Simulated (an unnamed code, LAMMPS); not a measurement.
## How settings change the result for aqueous Li+ and Br-, 4.3 mol of salt per kg of water at 280 K (202 atoms)

Aim: see how far forces, energy, pressure and gap of aqueous Li+ and Br-, 4.3 mol of salt per kg of water at 280 K (202 atoms) move when the settings change, and what each change costs. A setting counts as converged where the r.m.s. difference of forces stays under 1 % of the r.m.s. force.

Main program and level: unnamed code; Kohn-Sham DFT, PBE+D3(BJ), PAW (set soft_2), plane waves.

**1. The starting structure**

The cell holds 202 atoms: 64 O, 128 H, 5 Li and 5 Br. Its edges and angles: a = 12.847 Å, b = 12.847 Å, c = 12.847 Å, α = 90.0°, β = 90.0°, γ = 90.0°. 64 H2O, 5 Li+, 5 Br- placed at random, at 1.24 g/cm³; overlaps pushed apart, then 10 ps at 420 K with Joung-Cheatham ions (J. Phys. Chem. B 112, 9020 (2008)); SPC/E water (Berendsen, Grigera and Straatsma, J. Phys. Chem. 91, 6269 (1987)). Snapshot after 20 ps at 280 K and fixed volume.

What the set-up can't give: The network of contacts between molecules at the start is that of the classical potential that made the cell, and needn't be the one that DFT or experiment would give. The density was typed from a rule of thumb and may lie off the real one at this temperature. Sampling is at Γ alone, for a cell whose shortest periodic width is 13 Å.

**2. Making the structure**

A classical potential supplies the starting structure, since it reaches far longer times than DFT.

This step: classical MD, Joung-Cheatham ions (J. Phys. Chem. B 112, 9020 (2008)); SPC/E water (Berendsen, Grigera and Straatsma, J. Phys. Chem. 91, 6269 (1987)) (LAMMPS 22 Jul 2025 - Update 4).

File in.lmp:

```
# aqueous Li+ and Br-, 4.3 mol of salt per kg of water
units real
atom_style full
boundary p p p
bond_style harmonic
angle_style harmonic
dihedral_style opls
improper_style harmonic
special_bonds lj 0 0 0.5 coul 0 0 0.75
read_data data.lmp
neigh_modify delay 0 every 1 check yes one 4000
comm_modify cutoff 12.0
timestep 0.5
thermo_style custom step time temp pe press density
thermo_modify norm yes
# push overlapping molecules apart
pair_style soft 2.6
pair_coeff * * 0.0
variable a equal ramp(1,60)
fix ad all adapt 1 pair soft a * * v_a
velocity all create 420 89318 mom yes dist gaussian
fix lim all nve/limit 0.03
fix lan all langevin 420 420 50 89319 zero yes
thermo 1000
run 3000 post no
unfix ad
pair_style lj/cut/coul/long 9.0
pair_modify mix arithmetic tail yes
pair_coeff 1 1 0.1553 3.1660   # O
pair_coeff 2 2 0.0000 1.0000   # H
pair_coeff 3 3 0.3367 1.4094   # Li
pair_coeff 4 4 0.0270 4.9017   # Br
kspace_style pppm 1.0e-4
thermo 100
# [... 17 lines left out ...]
compute msd all msd com yes
thermo 5000
fix md all nvt temp 280 280 100
run 20000 post no
print "== T280: mean square displacement over the hold $(c_msd[4]:%.2f) A^2"
unfix md
uncompute msd
write_dump all custom T280.dump id type xs ys zs modify sort id
```

On the command line:

```sh
> lmp -in in.lmp -log none -nocite
```

Numbers of over 12 decimals in the logs are rounded to 6 here.

Output:

```text
LAMMPS (22 Jul 2025 - Update 4)
Reading data file ...
  orthogonal box = (0 0 0) to (12.84699 12.84699 12.84699)
  202 atoms
  orthogonal box = (0 0 0) to (12.84699 12.84699 12.84699)
  128 bonds
  64 angles
   Step          Time           Temp          PotEng         Press         Density
         0   0              420            0.16288709     8716.8751      1.2429999
      1000   500            405.46174      0.8392105      21152.672      1.2429999
      2000   1000           403.04271      0.8027532      27749.865      1.2429999
      3000   1500           398.46341      0.7377271      43762.498      1.2429999
PPPM initialization ...
  G vector (1/distance) = 0.30066318
  grid = 8 8 8
  estimated relative force accuracy = 7.5159105e-05
   Step          Time           Temp          PotEng         Press         Density
      3000   1500           398.46341      3.1637359      112155.95      1.2429999
      3100   1550           398.46341     -8.932193      -3789.4685      1.2429999
      3200   1600           398.46341     -9.2487973      665.94172      1.2429999
      3300   1650           398.46341     -9.4248207      1995.263       1.2429999
Minimization stats:
  Stopping criterion = max iterations
  Energy initial, next-to-last, final =
      3.16373589672119  -9.42471369834276  -9.42482069637967
  Force two-norm initial, final = 1244.0982 8.189201
  Iterations, force evaluations = 300 578
   Step          Time           Temp          PotEng         Press         Density
         0   0              420           -9.4248207      2273.4495      1.2429999
      1000   500            423.66245     -8.0627385      607.24807      1.2429999
      2000   1000           413.59222     -8.1026285      7071.3784      1.2429999
   Step          Time           Temp          PotEng         Press         Density
      2000   1000           606.80318     -8.6226581     -441.4066       1.2429999
[... 5 lines left out ...]
   Step          Time           Temp          PotEng         Press         Density
[... 4 lines left out ...]
   Step          Time           Temp          PotEng         Press         Density
[... 2 lines left out ...]
     25000   24000          310.34988     -8.7593873     -925.944        1.2429999
     30000   29000          301.58399     -8.7839298     -1877.7496      1.2429999
     35000   34000          263.96431     -8.7249141     -1986.6537      1.2429999
     37000   36000          292.40738     -8.7632232      331.46649      1.2429999
== T280: mean square displacement over the hold 5.59 A^2
```

The input also reads data.lmp (atoms, bonds and types; not printed here).

**3. Plane-wave single point**

The first run fixes the reference, at a cutoff of 420 eV.

File input.yaml:

```yaml
crystal:
  lattice:
    - [12.84699, 0.0, 0.0]
    - [0.0, 12.84699, 0.0]
    - [0.0, 0.0, 12.84699]
  atoms:
    - { symbol: O, position: [0.52507, 0.82026, 0.74207] }
    - { symbol: H, position: [0.48072, 0.81905, 0.67812] }
    - { symbol: H, position: [0.53701, 0.89399, 0.76398] }
    - { symbol: O, position: [0.13278, 0.05256, 0.174] }
    - { symbol: H, position: [0.0923, 0.1159, 0.1538] }
    - { symbol: H, position: [0.1867, 0.03786, 0.11981] }
    - { symbol: O, position: [0.31679, 0.03352, 0.0486] }
    - { symbol: H, position: [0.32953, 0.03214, 0.97182] }
    - { symbol: H, position: [0.32759, 0.96226, 0.07798] }
    - { symbol: O, position: [0.63717, 0.74175, 0.95208] }
    - { symbol: H, position: [0.71013, 0.738, 0.97893] }
    - { symbol: H, position: [0.58932, 0.76266, 0.0098] }
    - { symbol: O, position: [0.65479, 0.94097, 0.26393] }
    - { symbol: H, position: [0.5957, 0.90533, 0.22792] }
    - { symbol: H, position: [0.63726, 0.01608, 0.27445] }
    - { symbol: O, position: [0.06565, 0.47872, 0.10233] }
    - { symbol: H, position: [0.01184, 0.49907, 0.15476] }
    - { symbol: H, position: [0.08157, 0.40287, 0.10959] }
    - { symbol: O, position: [0.35695, 0.69615, 0.26688] }
    - { symbol: H, position: [0.38721, 0.75345, 0.22376] }
    - { symbol: H, position: [0.40871, 0.63836, 0.27326] }
    - { symbol: O, position: [0.99668, 0.92427, 0.01526] }
    - { symbol: H, position: [0.06032, 0.9262, 0.97048] }
    - { symbol: H, position: [0.01745, 0.92931, 0.0901] }
    - { symbol: O, position: [0.86279, 0.08626, 0.32382] }
    - { symbol: H, position: [0.79554, 0.06812, 0.28908] }
    - { symbol: H, position: [0.88245, 0.15937, 0.30574] }
    - { symbol: O, position: [0.88654, 0.00684, 0.58803] }
    - { symbol: H, position: [0.84945, 0.93855, 0.58359] }
    - { symbol: H, position: [0.90876, 0.01956, 0.66154] }
    - { symbol: O, position: [0.96878, 0.13159, 0.06258] }
    - { symbol: H, position: [0.89687, 0.15772, 0.04829] }
    [... 164 atom lines left out ...]
    - { symbol: Li, position: [0.84342, 0.1177, 0.4949] }
    - { symbol: Br, position: [0.94534, 0.48321, 0.50969] }
    - { symbol: Br, position: [0.40881, 0.47066, 0.62817] }
    - { symbol: Br, position: [0.47714, 0.83365, 0.11581] }
    - { symbol: Br, position: [0.1803, 0.90937, 0.81666] }
    - { symbol: Br, position: [0.48523, 0.05713, 0.61494] }
kpoints:
  mp_grid: { grid: [1, 1, 1] }
hamiltonian:
  xc: pbe
  dispersion: d3bj
scf:
  occupations: { method: fixed }
output:
  forces: true
  stress: true
  populations: true
  dos:
    method: { smearing: { sigma: 0.15 } }
    de: 0.1
    projected: { site_lists: { Br: [Br], H: [H], Li: [Li], O: [O] } }
  eigenvalues: true
  write_density: true
  write_potential: true
  volumetric_format: npy
  elf: true
```

On the command line:

```sh
> dft run input.yaml --threads 8 --pin off --max-ram 15872MiB --backend cpu --events-out ev --progress --plain --runs-dir out
```

Output:

```text
Engine: dft, x86_64-unknown-linux-gnu
Pseudopotentials: kind: paw
Pseudopotential: O, paw, valence charge 6, recommended cutoff 420 eV (normal), O.paw
Pseudopotential: H, paw, valence charge 1, recommended cutoff 420 eV (normal), H.paw
Pseudopotential: Li, paw, valence charge 3, recommended cutoff 420 eV (normal), Li.paw
Pseudopotential: Br, paw, valence charge 7, recommended cutoff 420 eV (normal), Br.paw
[... 5 lines on functional and potentials left out ...]
Crystal: 202 atoms, lattice volume = 2120.333 Å³
Basis set: ecut = 420 eV, 41395 PW (Γ), exchange–correlation on 180×180×180 points (8 copies of the dense FFT grid, shifted against one another)
Bands: 483, of which v1, the nominal top of the filled ones, is band 281 counted from 1 (280 counted from 0)
Symmetry: 1 space group operations
Space group: P1 (ITA 1), of the structure as read, at distance tolerance 1.3e-4 Å
k-points: 1
[... 9 lines on functional and potentials left out ...]
Initial density: superposition of atomic densities (neutral atoms: chi_scale 0, normalization atom), corrected by the library's trained network
Initial wavefunctions: pseudopotential atomic-orbital guess
Functional: x = pbe(κ = 0.804, μ = 0.219515), c = pbe(β = 0.066725)
SCF iter   1: F=—  HF=-53338.459231 eV  |F-HF|=—  |Δ(HF+E_count)|=         —  Δρ=2.77e-3  dr2=2.04e-1  ethr=1.77e-3  ⟨swp⟩=5.0  Hψ=1733  notcnv=0  defer=199
preconditioner: auto → Resta (q_TF=auto, 2.187 Å⁻¹)  ε∞=2.2  [insulator: Δε(μ)=3.976 eV  Ē_g=17.287 eV  n_scr=364 (ndim 8)  ℏωp=18.9 eV  f_vac=0.243  ε∞_Penn≈2.2]
SCF iter   2: F=—  HF=-53338.356144 eV  |F-HF|=—  |Δ(HF+E_count)|=   1.03e-1  Δρ=1.43e-3  dr2=4.43e-2  ethr=3.63e-5  ⟨swp⟩=3.0  Hψ=766  notcnv=0  defer=200
SCF iter   3: F=—  HF=-53338.321955 eV  |F-HF|=—  |Δ(HF+E_count)|=   3.42e-2  Δρ=5.78e-4  dr2=1.14e-2  ethr=7.88e-6  ⟨swp⟩=3.0  Hψ=567  notcnv=0  defer=200
SCF iter   4: F=—  HF=-53338.318349 eV  |F-HF|=—  |Δ(HF+E_count)|=   3.61e-3  Δρ=1.70e-4  dr2=6.74e-4  ethr=2.03e-6  ⟨swp⟩=3.0  Hψ=527  notcnv=0  defer=200
SCF iter   5: F=—  HF=-53338.318423 eV  |F-HF|=—  |Δ(HF+E_count)|=   7.43e-5  Δρ=9.43e-5  dr2=1.45e-4  ethr=1.20e-7  ⟨swp⟩=2.0  Hψ=556  notcnv=0  defer=200
SCF iter   6: F=—  HF=-53338.318393 eV  |F-HF|=—  |Δ(HF+E_count)|=   2.97e-5  Δρ=2.74e-5  dr2=1.24e-5  ethr=2.58e-8  ⟨swp⟩=2.0  Hψ=554  notcnv=0  defer=197
SCF iter   7: F=—  HF=-53338.318977 eV  |F-HF|=—  |Δ(HF+E_count)|=   5.84e-4  Δρ=6.56e-6  dr2=8.55e-7  ethr=2.21e-9  ⟨swp⟩=2.0  Hψ=763  notcnv=0  defer=196
SCF iter   8: F=—  HF=-53338.318978 eV  |F-HF|=—  |Δ(HF+E_count)|=   7.74e-7  Δρ=4.24e-6  dr2=2.92e-7  ethr=1.52e-10  ⟨swp⟩=2.0  Hψ=562  notcnv=0  defer=196
SCF iter   9: F=-53338.318978 eV  HF=-53338.318978 eV  |F-HF|=5.45e-9  |Δ(HF+E_count)|=   2.37e-8  Δρ=8.18e-7  dr2=1.18e-8  ethr=1.78e-11  ⟨swp⟩=23.0  Hψ=5102  notcnv=0
SCF 1 converged in 9 iterations: F = -53338.318978 eV  dr2 = 1.18e-8
  greatest PAW one-centre occupation: 1.000 electrons in one spin orbital (limit 2), on the Li atom at site 195 (counted from 0), in its partial waves of l = 0
WARN: The input density's exchange-correlation potential varies sharply where the density is thin. Do not read a vacuum level from v_tot or v_xc, or from such a field of the output density. On a cell that repeats whose density bears no net charge and no dipole along the vacuum's axis use v_es (v_loc + v_h of the components); [...]
SCF converged after 9 iterations
Free energy (F): -53338.318978 eV
Harris-Foulkes:  -53338.318978 eV  (|F-HF|=5.45e-9)
Internal energy: -53338.318978 eV  (E = F + TS)
E sigma→0 (E₀):  -53338.318978 eV
Fermi energy:    -1.736650 eV
--- Per-component energies (eV) ---
  E_band       = -5438.744251
  E_kinetic    = 13699.509552
  E_local      = -42673.287299  (includes V_loc(G=0)·N_el)
  E_nonlocal   = 3479.080897
  E_hartree    = 15299.547573
  E_xc         = -7186.855735
  E_vxc        = -8012.701042  (∫ρ·V_xc dr)
  E_paw        = -21556.994066  (= ΣΔE_a)
  E_vpaw       = -2530.450958  (= ΣTr[D̂ρ^β])
  E_aug_tail   = 0.011664  (compensation charges beyond the density's cutoff)
  E_ewald      = -14391.023870
  E_disp       = -8.307694  (pairwise vdW)
  E_smearing   = -0.000000  (= −TS)
  E_closure    = 0.000000  (closes the sum)
  Σ components = -53338.318978   (vs F -53338.318978, Δ=0.00e0)
--- Forces (eV/Å), atoms counted from 1 ---
  atom   1  O     -0.48018703     0.27619201    -0.28444476
  atom   2  H      0.79390519     0.52814184     1.21273535
  atom   3  H     -0.24000392    -1.18068005    -0.78163094
  atom   4  O      0.11690680     0.10079808    -1.01908264
  atom   5  H      0.63870316    -1.12008403     0.18090428
  atom   6  H     -0.57687858     0.70460399     0.56755065
  atom   7  O     -0.17884207    -0.47867861    -0.12517935
  atom   8  H      0.19282794    -0.55683275     0.72772866
  atom   9  H      0.33146799     0.63753110    -0.73288075
  atom  10  O      0.57394502     0.06077901     0.63860326
  atom  11  H     -1.04889892     0.05789560    -0.43264987
  atom  12  H      0.68085634    -0.13581388    -0.40230924
  atom  13  O     -0.28323175    -0.60963854    -0.36072996
  atom  14  H      0.40280890     0.64800491     0.34458409
[...]
atom 201  Br    -0.01932227     0.18668375     0.52209113
  atom 202  Br    -0.17615070    -0.06176268     0.03638088
  max |Σ_I F_I| component: 8.96e-5 eV/Å
--- Stress (GPa, compression-positive) ---
       -2.196928       0.114281      -0.095722
        0.114281      -2.316061      -0.087909
       -0.095723      -0.087909      -2.623155
  P = ⅓ Tr σ = -2.3787 GPa (-23.787 kbar)
--- Band table (eV) ---
  k-point 0: bands = ["-44.1654", "-44.1034", "-44.0134", "-43.8194", [... 467 levels ...], "11.0521", "11.0671", "11.0919", "11.1616", "11.1834", "11.2079", "11.2522", "11.2698", "11.2782", "11.3187", "11.3498", "11.3656"]
--- Löwdin populations: 202 sites ---
  site symbol       q [e]
     0      O      6.7056
     1      H      0.5895
     2      H      0.6054
[...]
201     Br      7.4964
  spilling = 0.010279 (of n_electrons = 562.000000)
```

Elapsed: 15 s, on 8 threads of Intel Xeon Platinum 8488C (Sapphire Rapids), shared host; peak memory 3.1 GiB.

The program notes that the exchange-correlation potential is rough where the density is thin.

Read from the output:

| Property | Result |
| --- | --- |
| free energy | -53338.3190 eV |
| free energy per atom | -264.0511 eV/atom |
| SCF cycles | 9 |
| pressure | -2.379 GPa |
| r.m.s. force component | 0.5077 eV/Å |
| longest force | 1.581 eV/Å |
| Fermi energy | -1.737 eV |
| gap (highest filled to lowest empty level) | 3.98 eV |
| spilling of the projection | 0.01028 |

The r.m.s. force component of 0.51 eV/Å and the pressure of -2.4 GPa set the scale for the differences below.

**4. Functional LDA (no dispersion)**

LDA has no gradient correction and tends to overbind. Besides, the dispersion term is dropped.

This step: Kohn-Sham DFT, LDA, PAW (set soft_2), plane waves (unnamed code).

Changes to input.yaml since step 3:

```diff
@@ -10,4 +10,3 @@
 hamiltonian:
-  xc: pbe
-  dispersion: d3bj
+  xc: lda
 scf:
@@ -23,5 +22 @@
   eigenvalues: true
-  write_density: true
-  write_potential: true
-  volumetric_format: npy
-  elf: true
```

Output:

```text
[...]
Crystal: 202 atoms, lattice volume = 2120.333 Å³
Basis set: ecut = 420 eV, 41395 PW (Γ)
Bands: 483, of which v1, the nominal top of the filled ones, is band 281 counted from 1 (280 counted from 0)
Symmetry: 1 space group operations
[...]
k-points: 1
[...]
SCF iter   1: F=—  HF=-52053.795071 eV  |F-HF|=—  |Δ(HF+E_count)|=         —  Δρ=7.71e-3  dr2=1.02e0  ethr=1.77e-3  ⟨swp⟩=5.0  Hψ=1704  notcnv=0  defer=199
[...]
SCF iter   8: F=—  HF=-52053.429705 eV  |F-HF|=—  |Δ(HF+E_count)|=   1.57e-6  Δρ=8.09e-6  dr2=1.05e-6  ethr=8.10e-10  ⟨swp⟩=2.0  Hψ=564  notcnv=0  defer=196
SCF iter   9: F=-52053.429705 eV  HF=-52053.429705 eV  |F-HF|=9.05e-8  |Δ(HF+E_count)|=   4.33e-8  Δρ=1.73e-6  dr2=6.87e-8  ethr=1.78e-11  ⟨swp⟩=17.0  Hψ=4100  notcnv=0
SCF 1 converged in 9 iterations: F = -52053.429705 eV  dr2 = 6.87e-8
[...]
SCF converged after 9 iterations
Free energy (F): -52053.429705 eV
[...]
Internal energy: -52053.429705 eV  (E = F + TS)
E sigma→0 (E₀):  -52053.429705 eV
Fermi energy:    -1.948492 eV
[...]
Σ components = -52053.429705   (vs F -52053.429705, Δ=0.00e0)
--- Forces (eV/Å), atoms counted from 1 ---
  atom   1  O     -0.41548893     0.13863043    -0.21914391
  atom   2  H      0.72069315     0.46914364     1.09725045
  atom   3  H     -0.11568491    -0.98328406    -0.66607478
  atom   4  O      0.07114635    -0.03466094    -0.78138781
[...]
atom 202  Br    -0.24297654    -0.05042806     0.18410078
  max |Σ_I F_I| component: 1.90e-4 eV/Å
--- Stress (GPa, compression-positive) ---
       -3.377253       0.083870      -0.160473
        0.083870      -3.424479      -0.101627
       -0.160473      -0.101627      -3.718791
  P = ⅓ Tr σ = -3.5068 GPa (-35.068 kbar)
--- Band table (eV) ---
[...]
--- Löwdin populations: 202 sites ---
  site symbol       q [e]
     0      O      6.7120
     1      H      0.5858
     2      H      0.6051
[...]
201     Br      7.4797
  spilling = 0.010027 (of n_electrons = 562.000000)
```

Wall time 14 s (8 threads); peak memory 2.9 GiB.

Keys that differ from the reference: hamiltonian.dispersion removed and hamiltonian.xc = "lda".

Forces differ from the reference by 174 meV/Å r.m.s., 34 % of their size; the pressure by -1.1 GPa and the gap by -0.34 eV.

(Continued in part 2 of 3.)

[Logs are printed without paths, hosts, clocks, repeated set-up lines and the standing remarks that a program may print on its own settings, such as how far it seeks lower states.]

[Hosts, paths, dates, database ids (printed as entryN), source tags and the programs' standing remarks are cut or masked in the printed files.]
